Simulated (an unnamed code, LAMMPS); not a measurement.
# Charge trapping in glassy 61SiO2-13Al2O3-13Li2O-13Na2O (mol %) (101 atoms)

Aim: add and remove one electron in glassy 61SiO2-13Al2O3-13Li2O-13Na2O (mol %) (101 atoms), with atoms held and relaxed, and read trapping energy and localisation.

Main program and level: unnamed code; Kohn-Sham DFT, PBE, PAW (set soft_2), plane waves.

## Step 1: The structure

The cell holds 101 atoms: 19 Si, 8 Al, 8 Li, 8 Na and 58 O. Its edges and angles: a = 10.713 Å, b = 10.713 Å, c = 10.713 Å, α = 90.0°, β = 90.0°, γ = 90.0°. 101 atoms (19 Si, 8 Al, 8 Li, 8 Na, 58 O) placed at random at 2.47 g/cm³, melted at 4000 K for 10 ps at fixed volume with the Morse and Coulomb pair potential with partial charges (Pedone, Malavasi, Menziani, Cormack and Segre, J. Phys. Chem. B 110, 11780 (2006)). Quenched from 4000 K to 300 K at 20 K/ps and fixed volume, held 10 ps at zero pressure.

What the set-up can't give: The quench rate of 20 K/ps far exceeds what a furnace or splat quench reaches, so expect more defects and frozen-in strain than in a real sample. The starting topology of bonds comes from the classical model, and needn't be the one that DFT or experiment would give. The Brillouin zone is sampled at Γ only, in a cell whose shortest periodic width is 11 Å.

## Step 2: Single point at the start

A single point comes first, to see the forces before anything moves.

The input, input.yaml:

```yaml
crystal:
  lattice:
    - [10.71328, 0.0, 0.0]
    - [0.0, 10.71328, 0.0]
    - [0.0, 0.0, 10.71328]
  atoms:
    - { symbol: Si, position: [0.11764, 0.16536, 0.40715] }
    - { symbol: Si, position: [0.15393, 0.51191, 0.24948] }
    - { symbol: Si, position: [0.52474, 0.67137, 0.98186] }
    - { symbol: Si, position: [0.31367, 0.30367, 0.1336] }
    - { symbol: Si, position: [0.62972, 0.46508, 0.36475] }
    - { symbol: Si, position: [0.08899, 0.14995, 0.10882] }
    - { symbol: Si, position: [0.34509, 0.27396, 0.72921] }
    - { symbol: Si, position: [0.31811, 0.74941, 0.182] }
    - { symbol: Si, position: [0.51502, 0.94908, 0.87932] }
    - { symbol: Si, position: [0.04509, 0.50162, 0.97856] }
    - { symbol: Si, position: [0.84477, 0.84866, 0.65567] }
    - { symbol: Si, position: [0.87672, 0.29127, 0.963] }
    - { symbol: Si, position: [0.88827, 0.60538, 0.7879] }
    - { symbol: Si, position: [0.60191, 0.73029, 0.51065] }
    - { symbol: Si, position: [0.7437, 0.52364, 0.09859] }
    - { symbol: Si, position: [0.12417, 0.86152, 0.01166] }
    - { symbol: Si, position: [0.89642, 0.76454, 0.15598] }
    - { symbol: Si, position: [0.5687, 0.00171, 0.39177] }
    - { symbol: Si, position: [0.65941, 0.40702, 0.73054] }
    - { symbol: Al, position: [0.5209, 0.30293, 0.95569] }
    - { symbol: Al, position: [0.30916, 0.93315, 0.42078] }
    - { symbol: Al, position: [0.73062, 0.12196, 0.75276] }
    - { symbol: Al, position: [0.49514, 0.0932, 0.12889] }
    - { symbol: Al, position: [0.36872, 0.7926, 0.68001] }
    - { symbol: Al, position: [0.29632, 0.5452, 0.85051] }
    - { symbol: Al, position: [0.36315, 0.3483, 0.44642] }
    - { symbol: Al, position: [0.40495, 0.54834, 0.63025] }
    - { symbol: Li, position: [0.57011, 0.22957, 0.51112] }
    - { symbol: Li, position: [0.12556, 0.74451, 0.7402] }
    - { symbol: Li, position: [0.03605, 0.8806, 0.42046] }
    - { symbol: Li, position: [0.952, 0.38246, 0.42918] }
    - { symbol: Li, position: [0.79166, 0.24092, 0.50148] }
    - { symbol: Li, position: [0.75358, 0.79698, 0.92958] }
    - { symbol: Li, position: [0.86667, 0.06333, 0.51329] }
    - { symbol: Li, position: [0.32381, 0.08136, 0.58757] }
    - { symbol: Na, position: [0.0648, 0.3373, 0.68797] }
    - { symbol: Na, position: [0.11346, 0.00201, 0.66252] }
    - { symbol: Na, position: [0.14571, 0.61047, 0.52344] }
    - { symbol: Na, position: [0.2506, 0.06187, 0.87683] }
    - { symbol: Na, position: [0.62849, 0.77883, 0.22128] }
    - { symbol: Na, position: [0.76282, 0.25196, 0.21529] }
    - { symbol: Na, position: [0.74323, 0.04173, 0.0994] }
    - { symbol: Na, position: [0.90294, 0.64156, 0.46658] }
    - { symbol: O, position: [0.82042, 0.99867, 0.68029] }
    - { symbol: O, position: [0.96502, 0.84155, 0.57807] }
    - { symbol: O, position: [0.65133, 0.47359, 0.21888] }
    - { symbol: O, position: [0.51986, 0.37297, 0.38527] }
    - { symbol: O, position: [0.34362, 0.84955, 0.28355] }
    - { symbol: O, position: [0.78462, 0.84646, 0.09687] }
    - { symbol: O, position: [0.43348, 0.22008, 0.8388] }
    - { symbol: O, position: [0.3985, 0.37342, 0.03102] }
    - { symbol: O, position: [0.67791, 0.08094, 0.44305] }
    - { symbol: O, position: [0.49148, 0.70667, 0.60868] }
    - { symbol: O, position: [0.45011, 0.70094, 0.1184] }
    - { symbol: O, position: [0.06725, 0.48476, 0.12457] }
    - { symbol: O, position: [0.12059, 0.87431, 0.8657] }
    - { symbol: O, position: [0.54975, 0.48389, 0.65971] }
    - { symbol: O, position: [0.99891, 0.58036, 0.69364] }
    - { symbol: O, position: [0.99317, 0.3769, 0.90893] }
    - { symbol: O, position: [0.91894, 0.80793, 0.29932] }
    - { symbol: O, position: [0.56232, 0.80218, 0.91728] }
    - { symbol: O, position: [0.57485, 0.85587, 0.42976] }
    - { symbol: O, position: [0.95026, 0.20534, 0.06349] }
    - { symbol: O, position: [0.24701, 0.80566, 0.05971] }
    - { symbol: O, position: [0.42987, 0.04323, 0.43733] }
    - { symbol: O, position: [0.22911, 0.63839, 0.22495] }
    - { symbol: O, position: [0.93032, 0.58937, 0.93092] }
    - { symbol: O, position: [0.02072, 0.77559, 0.08025] }
    - { symbol: O, position: [0.64809, 0.60133, 0.01413] }
    - { symbol: O, position: [0.07942, 0.17657, 0.26546] }
    - { symbol: O, position: [0.81318, 0.20886, 0.86788] }
    - { symbol: O, position: [0.2646, 0.39988, 0.23127] }
    - { symbol: O, position: [0.59401, 0.2086, 0.0652] }
    - { symbol: O, position: [0.62289, 0.61383, 0.41944] }
    - { symbol: O, position: [0.41805, 0.91712, 0.76725] }
    - { symbol: O, position: [0.1987, 0.23256, 0.05624] }
    - { symbol: O, position: [0.29313, 0.86765, 0.56272] }
    - { symbol: O, position: [0.83257, 0.62336, 0.15997] }
    [... 17 atom lines left out ...]
    - { symbol: O, position: [0.28662, 0.65966, 0.72238] }
    - { symbol: O, position: [0.07257, 0.51312, 0.36483] }
    - { symbol: O, position: [0.10597, 0.00562, 0.06816] }
    - { symbol: O, position: [0.84868, 0.75745, 0.775] }
    - { symbol: O, position: [0.80081, 0.3971, 0.03652] }
    - { symbol: O, position: [0.3802, 0.18184, 0.18897] }
kpoints:
  mp_grid: { grid: [1, 1, 1] }
hamiltonian:
  xc: pbe
scf:
  occupations: { method: gaussian, width: 0.05 }
output:
  forces: true
```

The run is started by

```
> dft run input.yaml --threads 4 --pin off --max-ram 8192MiB --backend cpu --events-out ev --progress --plain --runs-dir out
```

Numbers of over 12 decimals in the logs are rounded to 6 here.

The log of the run:

```text
[...]
Pseudopotentials: kind: paw
Pseudopotential: Si, paw, valence charge 4, recommended cutoff 420 eV (normal), Si.paw
Pseudopotential: Al, paw, valence charge 3, recommended cutoff 420 eV (normal), Al.paw
Pseudopotential: Li, paw, valence charge 3, recommended cutoff 420 eV (normal), Li.paw
Pseudopotential: Na, paw, valence charge 9, recommended cutoff 420 eV (normal), Na.paw
Pseudopotential: O, paw, valence charge 6, recommended cutoff 420 eV (normal), O.paw
[... 5 lines on functional and potentials left out ...]
Crystal: 101 atoms, lattice volume = 1229.610 Å³
Basis set: ecut = 420 eV, 23871 PW (Γ), exchange–correlation on 144×144×144 points (8 copies of the dense FFT grid, shifted against one another)
Bands: 373, of which v1, the nominal top of the filled ones, is band 272 counted from 1 (271 counted from 0)
Symmetry: 1 space group operations
Space group: P1 (ITA 1), of the structure as read, at distance tolerance 1.1e-4 Å
k-points: 1
[... 11 lines on functional and potentials left out ...]
Initial density: superposition of atomic densities (neutral atoms: chi_scale 0, normalization atom), corrected by the library's trained network
Initial wavefunctions: pseudopotential atomic-orbital guess
[...]
SCF iter   1: F=—  HF=-62927.605934 eV  |F-HF|=—  |Δ(HF+E_count)|=         —  Δρ=2.07e-3  dr2=6.45e-2  ethr=1.77e-3  ⟨swp⟩=5.0  Hψ=1550  notcnv=0  defer=93
preconditioner: auto → Resta (q_TF=auto, 2.382 Å⁻¹)  ε∞=2.9  [insulator: Δε(μ)=3.196 eV  Ē_g=17.284 eV  σ=0.050 eV  W_gap=1.00  n_scr=256 (ndim 8)  ℏωp=24.0 eV  f_vac=0.107  D(μ)=0.00/eV (n_scr^D=0)  ε∞_Penn≈2.9]
SCF iter   2: F=—  HF=-62927.606529 eV  |F-HF|=—  |Δ(HF+E_count)|=   5.95e-4  Δρ=1.13e-3  dr2=1.52e-2  ethr=1.19e-5  ⟨swp⟩=2.0  Hψ=673  notcnv=0  defer=93
SCF iter   3: F=—  HF=-62927.609137 eV  |F-HF|=—  |Δ(HF+E_count)|=   2.61e-3  Δρ=4.68e-4  dr2=3.91e-3  ethr=2.79e-6  ⟨swp⟩=2.0  Hψ=469  notcnv=0  defer=35
automatic band count: iteration 3 solves 315 bands in place of 373: the levels show a gap, and the empty bands left out lie too high to hold charge; the band table lists the bands solved (type scf.n_extra_bands for more)
SCF iter   4: F=—  HF=-62927.609529 eV  |F-HF|=—  |Δ(HF+E_count)|=   3.91e-4  Δρ=1.41e-4  dr2=2.64e-4  ethr=7.19e-7  ⟨swp⟩=2.0  Hψ=445  notcnv=0  defer=35
SCF iter   5: F=—  HF=-62927.609616 eV  |F-HF|=—  |Δ(HF+E_count)|=   8.72e-5  Δρ=8.93e-5  dr2=8.23e-5  ethr=4.85e-8  ⟨swp⟩=2.0  Hψ=523  notcnv=0  defer=35
SCF iter   6: F=—  HF=-62927.611172 eV  |F-HF|=—  |Δ(HF+E_count)|=   1.56e-3  Δρ=2.66e-5  dr2=8.19e-6  ethr=1.51e-8  ⟨swp⟩=2.0  Hψ=538  notcnv=0  defer=35
SCF iter   7: F=—  HF=-62927.611175 eV  |F-HF|=—  |Δ(HF+E_count)|=   3.04e-6  Δρ=9.76e-6  dr2=1.16e-6  ethr=1.51e-9  ⟨swp⟩=2.0  Hψ=532  notcnv=0  defer=35
SCF iter   8: F=—  HF=-62927.611176 eV  |F-HF|=—  |Δ(HF+E_count)|=   9.03e-7  Δρ=5.66e-6  dr2=3.35e-7  ethr=2.13e-10  ⟨swp⟩=2.0  Hψ=493  notcnv=0  defer=35
SCF iter   9: F=-62927.611176 eV  HF=-62927.611176 eV  |F-HF|=1.72e-8  |Δ(HF+E_count)|=   8.93e-8  Δρ=1.58e-6  dr2=2.99e-8  ethr=1.84e-11  ⟨swp⟩=4.0  Hψ=1036  notcnv=0
SCF 1 converged in 9 iterations: F = -62927.611176 eV  dr2 = 2.99e-8
[...]
SCF converged after 9 iterations
Free energy (F): -62927.611176 eV
Harris-Foulkes:  -62927.611176 eV  (|F-HF|=1.72e-8)
Internal energy: -62927.611176 eV  (E = F + TS)
E sigma→0 (E₀):  -62927.611176 eV
Fermi energy:    5.850376 eV
--- Per-component energies (eV) ---
[...]
Σ components = -62927.611176   (vs F -62927.611176, Δ=0.00e0)
--- Forces (eV/Å), atoms counted from 1 ---
  atom   1  Si    -0.58540483    -1.78645456    -0.26953496
  atom   2  Si     1.71076967    -1.20225556    -3.81149083
  atom   3  Si    -2.67269904     1.79337482     1.79255203
  atom   4  Si     1.27251323    -1.69077257    -2.21304939
[...]
atom 101  O     -1.09539905     0.64035841     1.60692883
  max |Σ_I F_I| component: 8.34e-5 eV/Å
```

It took 12 s on 4 threads of Arm Neoverse V1, shared host; peak memory 1.5 GiB.

The r.m.s. force at the start is 1.3 eV/Å.

## Step 3: Relaxation

The atoms are relaxed in the fixed cell, aiming at the force tolerance of the input.

The input, input.yaml:

```yaml
crystal:
  lattice:
    - [10.71328, 0.0, 0.0]
    - [0.0, 10.71328, 0.0]
    - [0.0, 0.0, 10.71328]
  atoms:
    [... the 101 atom lines of step 2 ...]
kpoints:
  mp_grid: { grid: [1, 1, 1] }
hamiltonian:
  xc: pbe
scf:
  occupations: { method: gaussian, width: 0.05 }
output:
  forces: true
relax:
  f_tol: 0.05
  max_steps: 120
```

The log of the run:

```text
[...]
Crystal: 101 atoms, lattice volume = 1229.610 Å³
Basis set: ecut = 420 eV, 23871 PW (Γ), exchange–correlation on 144×144×144 points (8 copies of the dense FFT grid, shifted against one another)
Bands: 373, of which v1, the nominal top of the filled ones, is band 272 counted from 1 (271 counted from 0)
Symmetry: 1 space group operations
[...]
k-points: 1
[...]
SCF iter   1: F=—  HF=-62927.605934 eV  |F-HF|=—  |Δ(HF+E_count)|=         —  Δρ=2.07e-3  dr2=6.45e-2  ethr=1.77e-3  ⟨swp⟩=5.0  Hψ=1550  notcnv=0  defer=93
[...]
SCF iter   5: F=—  HF=-62927.611166 eV  |F-HF|=—  |Δ(HF+E_count)|=   6.86e-5  Δρ=8.94e-5  dr2=8.25e-5  ethr=4.85e-8  ⟨swp⟩=2.0  Hψ=523  notcnv=0  defer=93
SCF iter   6: F=-62927.611172 eV  HF=-62927.611172 eV  |F-HF|=4.88e-7  |Δ(HF+E_count)|=   6.04e-6  Δρ=2.61e-5  dr2=8.05e-6  ethr=1.15e-8  ⟨swp⟩=4.0  Hψ=1033  notcnv=0
SCF 1 converged in 6 iterations: F = -62927.611172 eV  dr2 = 8.05e-6
[...]
relax step   1: F+E_penalty+E_count = -62927.61117214 eV  Δ(F+E_penalty+E_count) = +0.000e0 eV  max|allowed force component| = 4.399e0 eV/Å  Δτ_max = 0.0000 Å  (6 SCF iters, dr2 threshold 6.25e-5 eV, accepted)
[...]
relax step   2: F+E_penalty+E_count = -62932.63703962 eV  Δ(F+E_penalty+E_count) = -5.026e0 eV  max|allowed force component| = 2.686e0 eV/Å  Δτ_max = 0.1942 Å  (6 SCF iters, dr2 threshold 1.00e-4 eV, accepted)
[...]
relax step   3: F+E_penalty+E_count = -62935.23858060 eV  Δ(F+E_penalty+E_count) = -2.602e0 eV  max|allowed force component| = 7.726e-1 eV/Å  Δτ_max = 0.1954 Å  (6 SCF iters, dr2 threshold 1.00e-4 eV, accepted)
relax step   4: F+E_penalty+E_count = -62935.76078932 eV  Δ(F+E_penalty+E_count) = -5.222e-1 eV  max|allowed force component| = 4.312e-1 eV/Å  Δτ_max = 0.1998 Å  (6 SCF iters, dr2 threshold 4.94e-5 eV, accepted)
relax step   5: F+E_penalty+E_count = -62936.04460931 eV  Δ(F+E_penalty+E_count) = -2.838e-1 eV  max|allowed force component| = 2.157e-1 eV/Å  Δτ_max = 0.2000 Å  (7 SCF iters, dr2 threshold 1.54e-5 eV, accepted)
relax step   6: F+E_penalty+E_count = -62936.22774805 eV  Δ(F+E_penalty+E_count) = -1.831e-1 eV  max|allowed force component| = 3.234e-1 eV/Å  Δτ_max = 0.1954 Å  (7 SCF iters, dr2 threshold 1.16e-5 eV, accepted)
relax step   7: F+E_penalty+E_count = -62936.33432004 eV  Δ(F+E_penalty+E_count) = -1.066e-1 eV  max|allowed force component| = 3.105e-1 eV/Å  Δτ_max = 0.2000 Å  (6 SCF iters, dr2 threshold 2.62e-5 eV, accepted)
relax step   8: F+E_penalty+E_count = -62936.43850123 eV  Δ(F+E_penalty+E_count) = -1.042e-1 eV  max|allowed force component| = 2.432e-1 eV/Å  Δτ_max = 0.1920 Å  (6 SCF iters, dr2 threshold 8.88e-5 eV, accepted)
relax step   9: F+E_penalty+E_count = -62936.46277007 eV  Δ(F+E_penalty+E_count) = -2.427e-2 eV  max|allowed force component| = 3.409e-1 eV/Å  Δτ_max = 0.1956 Å  (6 SCF iters, dr2 threshold 3.63e-5 eV, accepted)
relax step  10: F+E_penalty+E_count = -62936.53515541 eV  Δ(F+E_penalty+E_count) = -7.239e-2 eV  max|allowed force component| = 2.148e-1 eV/Å  Δτ_max = 0.2000 Å  (6 SCF iters, dr2 threshold 7.13e-5 eV, accepted)
relax step  11: F+E_penalty+E_count = -62936.55756926 eV  Δ(F+E_penalty+E_count) = -2.241e-2 eV  max|allowed force component| = 1.517e-1 eV/Å  Δτ_max = 0.1344 Å  (6 SCF iters, dr2 threshold 1.83e-5 eV, accepted)
relax step  12: F+E_penalty+E_count = -62936.57731020 eV  Δ(F+E_penalty+E_count) = -1.974e-2 eV  max|allowed force component| = 9.774e-2 eV/Å  Δτ_max = 0.0883 Å  (6 SCF iters, dr2 threshold 9.14e-6 eV, accepted)
relax step  13: F+E_penalty+E_count = -62936.58960859 eV  Δ(F+E_penalty+E_count) = -1.230e-2 eV  max|allowed force component| = 2.330e-1 eV/Å  Δτ_max = 0.2000 Å  (8 SCF iters, dr2 threshold 3.96e-6 eV, accepted)
relax step  14: F+E_penalty+E_count = -62936.61512054 eV  Δ(F+E_penalty+E_count) = -2.551e-2 eV  max|allowed force component| = 6.878e-2 eV/Å  Δτ_max = 0.0665 Å  (6 SCF iters, dr2 threshold 2.25e-5 eV, accepted)
relax step  15: F+E_penalty+E_count = -62936.61144798 eV  Δ(F+E_penalty+E_count) = +3.673e-3 eV  max|allowed force component| = 7.327e-2 eV/Å  Δτ_max = 0.1165 Å  (9 SCF iters, rejected (line search))
[...]
relax step  16: F+E_penalty+E_count = -62936.62274588 eV  Δ(F+E_penalty+E_count) = -7.625e-3 eV  max|allowed force component| = 3.883e-2 eV/Å  Δτ_max = 0.0557 Å  (8 SCF iters, accepted)
SCF converged after 8 iterations
Free energy (F): -62936.622746 eV
[...]
Internal energy: -62936.622746 eV  (E = F + TS)
E sigma→0 (E₀):  -62936.622746 eV
Fermi energy:    5.647296 eV
[...]
Σ components = -62936.622746   (vs F -62936.622746, Δ=0.00e0)
--- Forces (eV/Å), atoms counted from 1 ---
  atom   1  Si     0.00578025     0.00957432    -0.02651077
  atom   2  Si     0.00501821     0.00953927     0.01771528
  atom   3  Si    -0.00064390     0.01647024     0.00966923
  atom   4  Si     0.02131643     0.00626250     0.00066891
[...]
atom 101  O     -0.02047159     0.00480002     0.01128321
  max |Σ_I F_I| component: 1.49e-4 eV/Å
--- Relaxed structure (16 steps of the walk, 15 accepted, 0 SCFs on fresh bases) ---
  F+E_penalty+E_count = -62936.62274588 eV   max|allowed force component| = 3.883e-2 eV/Å
  atoms:
    - { symbol: Si, position: [0.101005, 0.172150, 0.418861] }
    - { symbol: Si, position: [0.151465, 0.510367, 0.239889] }
    - { symbol: Si, position: [0.526977, 0.678927, 1.008776] }
    - { symbol: Si, position: [0.300843, 0.294760, 0.130408] }
[...]
- { symbol: O, position: [0.369012, 0.180359, 0.200956] }
```

Elapsed: 2.5 min, on 4 threads; peak memory 1.5 GiB.

The relaxation converged after 16 steps, 9.01 eV below its start, with a largest force component of 0.039 eV/Å.

(Continued in part 2 of 4.)

[Logs are printed without paths, hosts, clocks, repeated set-up lines and the standing remarks that a program may print on its own settings, such as how far it seeks lower states.]

[Hosts, paths, dates, database ids (printed as entryN), source tags and the programs' standing remarks are cut or masked in the printed files.]
